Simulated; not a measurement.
# SrO (Fm-3m): Au_Sr, q = +1, part 2 of 2

One charge state (+1) of a substitutional impurity in SrO (Fm-3m), run in a cell of 54 host atoms with 1 Sr taken out and 1 Au put in.

Plane-wave PAW DFT, r2SCAN; relaxation and single points of a defect supercell at fixed charge in a uniform background.

So far: The starting structure; Geometry, r2SCAN.

## 3. Levels and charges at this geometry

Level of this step: plane-wave PAW DFT, r2SCAN; single point of a charged defect supercell on the structure relaxed with r2SCAN; PAW set soft_1.

Defect states can disperse in a cell of this size, so the energy is taken again at a 2×2×2 shifted mesh, on the relaxed structure. This run also reports how far each state near the gap is spread.

The sampling is now a 2×2×2 shifted mesh.

qp1.point/input.yaml reads:

```yaml
crystal:
  checkpoint: "../qp1.relax_smeared.run"
  host: checkpoint
total_charge: 1
basis:
  ecutwfc: 500
  xc_grid: 2
hamiltonian:
  xc: r2scan
  pseudopotentials: { kind: paw, paw: { folder: soft_1 } }
kpoints:
  mp_grid: { grid: [2, 2, 2], shift: [0.5, 0.5, 0.5] }
scf:
  occupations: { method: fermi_dirac, width: 0.01 }
  max_iter: 80
output:
  forces: true
  eigenvalues: true
  charged_corrections:
    epsilon: 3.86
    static_epsilon: 21.43
    defect_position: [0.5, 0.5, 0.5]
  eigenstates: { localisation: true }
  populations: true
  band_densities: [{ bands: [v1, v1] }, { bands: [c1, c1] }]
  write_density: true
  write_potential: true
  volumetric_format: npy
  elf: true
checkpoint:
  read: "../qp1.relax_smeared.run"
  write: "../qp1.point.run"
  compress: false
  write_wavefunctions: false
  write_every: 100000
```

Started as:

```console
$ dft run input.yaml --threads 4 --pin off --max-ram 15073MiB --backend cpu --events-out ev --progress --plain --runs-dir out
```

Numbers of over 12 decimals in the logs are rounded to 6 here.

What it wrote:

```text
[...]
crystal.checkpoint: the structure is that of <dir>, a `relax` run, at its step 12: its result, under r2scan at a charge of 1 e; 54 atoms read, 0 with a starting moment; crystal.structure_sha256 for this input is
[...]
Crystal: 54 atoms, lattice volume = 927.516 Å³
Basis set: ecut = 500 eV, 23505 PW (Γ), exchange–correlation on 160×160×160 points (8 copies of the dense FFT grid, shifted against one another)
Bands: 274, of which v1, the nominal top of the filled ones, is band 220 counted from 1 (219 counted from 0)
Symmetry: 1 space group operations
[...]
k-points: 4 of 8 (time reversal used)
[...]
Stability of the state it starts from, as read at its close in the unpolarized treatment: not read negative (Ritz values of 1 − χ₀K, real part plus size of imaginary part, from 1.1 to 2.6, by its mixing steps under no symmetry)
[...]
SCF iter   1: F=—  HF=-121042.802352 eV  |F-HF|=—  |Δ(HF+E_count)|=         —  Δρ=5.41e-4  dr2=2.73e-3  dr2_τ=1.45e-4  ethr=3.54e-7  ⟨swp⟩=11.5  Hψ=10265  notcnv=0  defer=24
eigensolver tolerance schedule calibrated: the retry pair's looser diagonalisation under-reported the residual by θ = 0.43 (0.11/decade); [...]
[...]
SCF iter   2: F=—  HF=-121042.801776 eV  |F-HF|=—  |Δ(HF+E_count)|=   5.76e-4  Δρ=2.65e-4  dr2=3.01e-4  dr2_τ=1.10e-4  ethr=3.54e-7  ⟨swp⟩=3.2  Hψ=1991  notcnv=0  defer=13
[...]
SCF iter   6: F=-121042.803470 eV  HF=-121042.803470 eV  |F-HF|=8.00e-9  |Δ(HF+E_count)|=   5.33e-8  Δρ=2.47e-6  dr2=4.11e-8  dr2_τ=7.76e-9  ethr=1.91e-11  ⟨swp⟩=16.8  Hψ=10392  notcnv=0
SCF 1 converged in 6 iterations: F = -121042.803470 eV  dr2 = 4.11e-8
[...]
SCF converged after 6 iterations
Free energy (F): -121042.803470 eV
[...]
Internal energy: -121042.803470 eV  (E = F + TS)
E sigma→0 (E₀):  -121042.803470 eV
Fermi energy:    8.896358 eV
[...]
--- Forces (eV/Å), atoms counted from 1 ---
  atom   1  Sr     0.00312654    -0.00190080     0.00289637
  atom   2  O     -0.00012000    -0.00043164     0.00008878
  [... 8 atoms left out ...]
  atom  11  Sr    -0.00567226     0.00026253     0.00593881
  [... 11 atoms left out ...]
  atom  23  Sr    -0.00031929    -0.00704912    -0.00089715
  [... 3 atoms left out ...]
  atom  27  Au     0.00004927    -0.00087631    -0.00022471
  [... 1 atom left out ...]
  atom  29  Sr     0.00131957    -0.00376144    -0.00235666
  atom  30  O      0.00312290     0.00856444    -0.00919422
  [... 3 atoms left out ...]
  atom  34  O      0.00121060     0.00829950     0.00104053
  [... 1 atom left out ...]
  atom  36  O      0.00904745    -0.00858705    -0.00335690
  [... 9 atoms left out ...]
  atom  46  O     -0.00908855     0.00874867     0.00332827
  [... 1 atom left out ...]
  atom  48  O     -0.00112267    -0.00853144    -0.00115414
  [... 3 atoms left out ...]
  atom  52  O     -0.00234192    -0.00858862     0.00917614
  [... 2 atoms left out ...]
  max |Σ_I F_I| component: 4.53e-3 eV/Å
--- Charged-cell corrections in eV (Makov–Payne, q = +1.000 e, ε = 3.860 of the electrons, 21.430 with the ions) ---
[...]
E_corr1          = +0.552417  (monopole, q²α_M/2εL)
  F Makov-Payne    = n/a  (the rows are of the electrons' constant alone; dft place-levels tells what screens the charge)
[...]
--- Band table (eV) ---
[...]
[... further k-points left out ...]
--- Löwdin populations: 54 sites ---
  site symbol       q [e]
     0     Sr      8.3321
     1      O      7.3686
  [... 8 atoms left out ...]
    10     Sr      8.3265
  [... 11 atoms left out ...]
    22     Sr      8.3291
  [... 3 atoms left out ...]
    26     Au     17.8355
  [... 1 atom left out ...]
    28     Sr      8.3291
    29      O      7.1433
  [... 3 atoms left out ...]
    33      O      7.3772
  [... 1 atom left out ...]
    35      O      7.1433
  [... 9 atoms left out ...]
    45      O      7.1433
  [... 1 atom left out ...]
    47      O      7.3772
  [... 3 atoms left out ...]
    51      O      7.1433
  [... 2 atoms left out ...]
  spilling = 0.017094 (of n_electrons = 440.000000)
--- Band densities, each state counted as filled ---
  window                                       electrons  max residual (eV)  cut levels
  bands: [v1, v1]                               2.000000             3.5e-9           0
  bands: [c1, c1]                               2.000000             1.1e-4           0
```

It took 2.3 min on 4 threads of Arm Neoverse V2, shared host; peak memory 5.8 GiB.

Reading the cycles: dr2 is the Hartree energy of the density residual (eV), the measure of convergence; HF is the Harris–Foulkes estimate of the energy, which meets the free energy F at convergence.

Under r2SCAN at a 2×2×2 shifted mesh the largest force component on this structure is 0.01 eV/Å.

States next to the filling edge at the first k-point, on the run's own zero (eigenstates.tsv). The participation number counts the atoms that a state is spread over, of 54; bands count from 0.

```
spin  band  energy (eV)  occupation  participation  largest share on  share
both   214        7.482        2.00           27.4               O22   0.07
both   215        7.518        2.00           12.8               O34   0.16
both   216        7.532        2.00           21.6               O34   0.08
both   217        7.564        2.00           18.2               O34   0.12
both   218        7.596        2.00           17.9               O48   0.10
both   219        8.142        2.00            4.2               O34   0.32
both   220        9.651        0.00            4.5              Au27   0.39
both   221       11.847        0.00           35.4              Sr21   0.05
both   222       11.868        0.00           33.6              Au27   0.08
both   223       11.991        0.00           46.6              Sr11   0.03
both   224       12.004        0.00           46.2               Sr1   0.03
```

Under r2SCAN at the first k-point of a 2×2×2 shifted mesh, the highest filled state is spread over 4 of 54 atoms, and the lowest empty one, 1.51 eV above it, is spread over 5 of 54 atoms.

Valence electrons by atom (Löwdin), nearest atoms first, with the excess over far atoms of the same element, which can also hold differences between inequivalent host sites (the log counts sites from 0):

```
atom  distance from the centre (Å)  electrons  excess
Au27                          0.01     17.836       -
 O36                          2.12      7.143  -0.226
 O30                          2.12      7.143  -0.226
 O52                          2.13      7.143  -0.226
 O46                          2.13      7.143  -0.226
 O48                          2.91      7.377   0.008
 O34                          2.91      7.377   0.008
Sr29                          3.61      8.329   0.002
```

Smooth density of the highest filled band in the ac plane at fractional y = 0.500, through the centre, with atoms of Sr and Au within 0.45 Å of it.

Ten steps, logarithmic in the rise over the least value, from '0' (0.00 Å⁻³) to '9' (0.16 Å⁻³), each cell a mean:
```
0000000000000000000000000000000
0000000000000000000000000000000
0000000000000000100000000000000
0000000000000000000000000000000
0000000000000000000000000000000
0000000000000000000000000000000
0000000000000000000000000000000
0000000000000000001000000000000
0000000000000011101110000000000
0000000000002534520111000000000
0000000000012787873000000000000
0000000000013589985200000001000
0000000000003699973210000000000
0000000000100367575100000000000
0000000000111023212000000000000
0000000000011100110000000000000
0000000000000000000000000000000
0000000000000000000000000000000
0000000000000000000000000000000
0000000000000000000000000000000
0000000000000000000000000000000
0000000000000000000000000000000
0000000000000000000000000000000
0000000000000000000000000000000
```
Columns run along a (10.9 Å), rows up along c (10.9 Å). Atoms in or near the plane, at fractional coordinates: Sr at (0.17, 0.17), Sr at (0.17, 0.49), Sr at (0.17, 0.83), Sr at (0.49, 0.17), Au at (0.50, 0.50), Sr at (0.51, 0.83), Sr at (0.83, 0.17), Sr at (0.83, 0.51), Sr at (0.83, 0.83).

Smooth density of the lowest empty band in the ac plane at fractional y = 0.500, through the centre, with atoms of Sr and Au within 0.45 Å of it.

Values in Å⁻³, 13 rows by 16 columns, each cell a mean:
```
0.00 0.00 0.00 0.00 0.00 0.00 0.00 0.00 0.00 0.00 0.00 0.00 0.00 0.00 0.00 0.00
0.00 0.00 0.00 0.00 0.00 0.00 0.00 0.00 0.00 0.00 0.00 0.00 0.00 0.00 0.00 0.00
0.00 0.00 0.00 0.00 0.00 0.00 0.00 0.00 0.00 0.00 0.00 0.00 0.00 0.00 0.00 0.00
0.00 0.00 0.00 0.00 0.00 0.00 0.00 0.00 0.00 0.00 0.00 0.00 0.00 0.00 0.00 0.00
0.00 0.00 0.00 0.00 0.00 0.00 0.00 0.00 0.00 0.00 0.00 0.00 0.00 0.00 0.00 0.00
0.00 0.00 0.00 0.00 0.00 0.00 0.03 0.19 0.06 0.00 0.00 0.00 0.00 0.00 0.00 0.00
0.00 0.00 0.00 0.00 0.00 0.00 0.03 0.21 0.34 0.10 0.00 0.00 0.00 0.00 0.00 0.00
0.00 0.00 0.00 0.00 0.00 0.00 0.00 0.01 0.13 0.03 0.00 0.00 0.00 0.00 0.00 0.00
0.00 0.00 0.00 0.00 0.00 0.00 0.00 0.00 0.00 0.00 0.00 0.00 0.00 0.00 0.00 0.00
0.00 0.00 0.00 0.00 0.00 0.00 0.00 0.00 0.00 0.00 0.00 0.00 0.00 0.00 0.00 0.00
0.00 0.00 0.00 0.00 0.00 0.00 0.00 0.00 0.00 0.00 0.00 0.00 0.00 0.00 0.00 0.00
0.00 0.00 0.00 0.00 0.00 0.00 0.00 0.00 0.00 0.00 0.00 0.00 0.00 0.00 0.00 0.00
0.00 0.00 0.00 0.00 0.00 0.00 0.00 0.00 0.00 0.00 0.00 0.00 0.00 0.00 0.00 0.00
```
Columns run along a (10.9 Å), rows up along c (10.9 Å). Atoms in or near the plane, at fractional coordinates: Sr at (0.17, 0.17), Sr at (0.17, 0.49), Sr at (0.17, 0.83), Sr at (0.49, 0.17), Au at (0.50, 0.50), Sr at (0.51, 0.83), Sr at (0.83, 0.17), Sr at (0.83, 0.51), Sr at (0.83, 0.83).

Electrostatic potential energy in the ac plane at fractional y = 0.500, through the centre, with atoms of Sr and Au within 0.45 Å of it. With pseudopotentials it is smooth inside the atoms' cores, unlike the true potential.

Ten even steps from '_' (-144 eV) to '@' (12 eV), each cell a mean:
```
@@@@@@@@@@@@@@@@@@@@@@@@@@@@@@@@@@@@@@@@@@@@@@@@@@@@@@@@@@@@@@
@@@@@@%%%%@@@@@@@@@@@@@@@@@@%%@@@@@@@@@@@@@@@@@@%%%%@@@@@@@@@@
@@@@%%**==++##@@@@@@@@@@@@##++==##@@@@@@@@@@@@%%++--++%%@@@@@@
@@@@%%**____::##@@@@@@@@@@##::__..++@@@@@@@@@@%%--____==%%@@@@
@@@@@@%%==____++%%@@@@@@@@@@**..__::##@@@@@@@@@@##--__::##@@@@
@@@@@@@@%%**++##%%@@@@@@@@@@@@##++**%%@@@@@@@@@@@@%%****%%@@@@
@@@@@@@@@@@@@@@@@@@@@@@@@@@@@@@@@@@@@@@@@@@@@@@@@@@@@@@@@@@@@@
@@@@@@@@@@@@@@@@@@@@@@@@@@@@@@@@@@@@@@@@@@@@@@@@@@@@@@@@@@@@@@
@@@@@@@@@@@@@@@@@@@@@@@@@@@@@@@@@@@@@@@@@@@@@@@@@@@@@@@@@@@@@@
@@@@@@@@%%@@@@@@@@@@@@@@@@%%%%%%@@@@@@@@@@@@@@%%%%%%@@@@@@@@@@
@@@@%%##==++##@@@@@@@@@@@@##**####@@@@@@@@@@@@##==::++%%@@@@@@
@@@@@@**..__::##@@@@@@@@@@##******##@@@@@@@@@@##--____==%%@@@@
@@@@@@%%==____==%%@@@@@@@@%%##******%%@@@@@@@@@@##--__--##@@@@
@@@@@@@@%%**++**%%@@@@@@@@@@@@%%####%%@@@@@@@@@@@@%%####%%@@@@
@@@@@@@@@@@@@@@@@@@@@@@@@@@@@@@@@@@@@@@@@@@@@@@@@@@@@@@@@@@@@@
@@@@@@@@@@@@@@@@@@@@@@@@@@@@@@@@@@@@@@@@@@@@@@@@@@@@@@@@@@@@@@
@@@@@@@@@@@@@@@@@@@@@@@@@@@@@@@@@@@@@@@@@@@@@@@@@@@@@@@@@@@@@@
@@@@@@%%%%@@@@@@@@@@@@@@@@%%%%%%@@@@@@@@@@@@@@%%%%%%@@@@@@@@@@
@@@@%%**--==##@@@@@@@@@@%%**----**@@@@@@@@@@@@##==--++%%@@@@@@
@@@@%%++____::##@@@@@@@@@@**..__..**@@@@@@@@@@%%--____==%%@@@@
@@@@@@%%==__..++%%@@@@@@@@%%++::..==%%@@@@@@@@@@##::__::##@@@@
@@@@@@@@%%##**##%%@@@@@@@@@@@@%%####%%@@@@@@@@@@@@%%****%%@@@@
@@@@@@@@@@@@@@@@@@@@@@@@@@@@@@@@@@@@@@@@@@@@@@@@@@@@@@@@@@@@@@
@@@@@@@@@@@@@@@@@@@@@@@@@@@@@@@@@@@@@@@@@@@@@@@@@@@@@@@@@@@@@@
```
Columns run along a (10.9 Å; values clipped at the 3rd and 97th percentile), rows up along c (10.9 Å). Atoms in or near the plane, at fractional coordinates: Sr at (0.17, 0.17), Sr at (0.17, 0.49), Sr at (0.17, 0.83), Sr at (0.49, 0.17), Au at (0.50, 0.50), Sr at (0.51, 0.83), Sr at (0.83, 0.17), Sr at (0.83, 0.51), Sr at (0.83, 0.83).

From the caveats of place-levels on the r2SCAN run of this state at a 2×2×2 shifted mesh, each cut to its opening words:

- charge +1: its alignment with the host at atomic sites is doubtful: the cell is too small to show whether the defect's potential has decayed: take a larger one

## 4. What came out

```yaml
charge: +1
total_moment: none, the run has no spin polarisation
energy_gained_in_the_first_finished_relaxation_of_this_state_as_set_up: 1.66 eV, from the randomly displaced start
largest_displacement_from_the_ideal_sites: 0.46 Å
neighbours_of_au27: O 2.12, O 2.12, O 2.12, O 2.12, O 2.91, O 2.91 Å
correction_by_place_levels_image_charge_and_alignment_r2scan: 0.17 eV
move_of_au27_off_its_site: 0.00 Å
highest_filled_state_at_the_first_k_point: spread over 4 of 54 atoms
lowest_empty_state_at_the_first_k_point: 1.51 eV above it, spread over 5 of 54 atoms
```

At charge +1 the cell relaxes by 1.66 eV from its start (a figure that depends in part on that start) in its first finished relaxation; after the last one (r2SCAN) atoms stand up to 0.46 Å from the ideal sites; at the first k-point the highest filled state is spread over 4 of 54 atoms and the lowest empty one lies 1.51 eV above it. place-levels (r2SCAN) holds charge +1 at 0 μB (lowest) and 2 μB (0.52 eV over the lowest), and puts (+1/0) at 1.03 eV above the valence top, with a gap of 3.80 eV. The energy fell by 1.664 eV from the randomly displaced start; against the sites as typed, O36 ends farthest off, by 0.46 Å, once the mean shift is taken out. Against a neutral run at the same places, place-levels reads the difference in charge as narrow (1.30 Å where it is widest against the cell, wide from 1.55 Å); the carrier so read can be that of either run. Fixed occupations did not converge here, and a width of 0.01 eV did. Limits: r2SCAN makes the gap too small and tends to spread out bound carriers; spin–orbit coupling, which can matter with heavy atoms, is left out.

[Logs are printed without paths, hosts, clocks, repeated set-up lines and the standing remarks that a program may print on its own settings, such as how far it seeks lower states.]

[Hosts, paths, dates, database ids (printed as entryN), source tags and the programs' standing remarks are cut or masked in the printed files.]

[A defect's name tells the site on which it was built; relaxed atoms can leave that site.]

[For some hosts the program warned that the k-mesh of the response run may be too coarse for force constants and the static dielectric constant; such warnings are not shown here.]
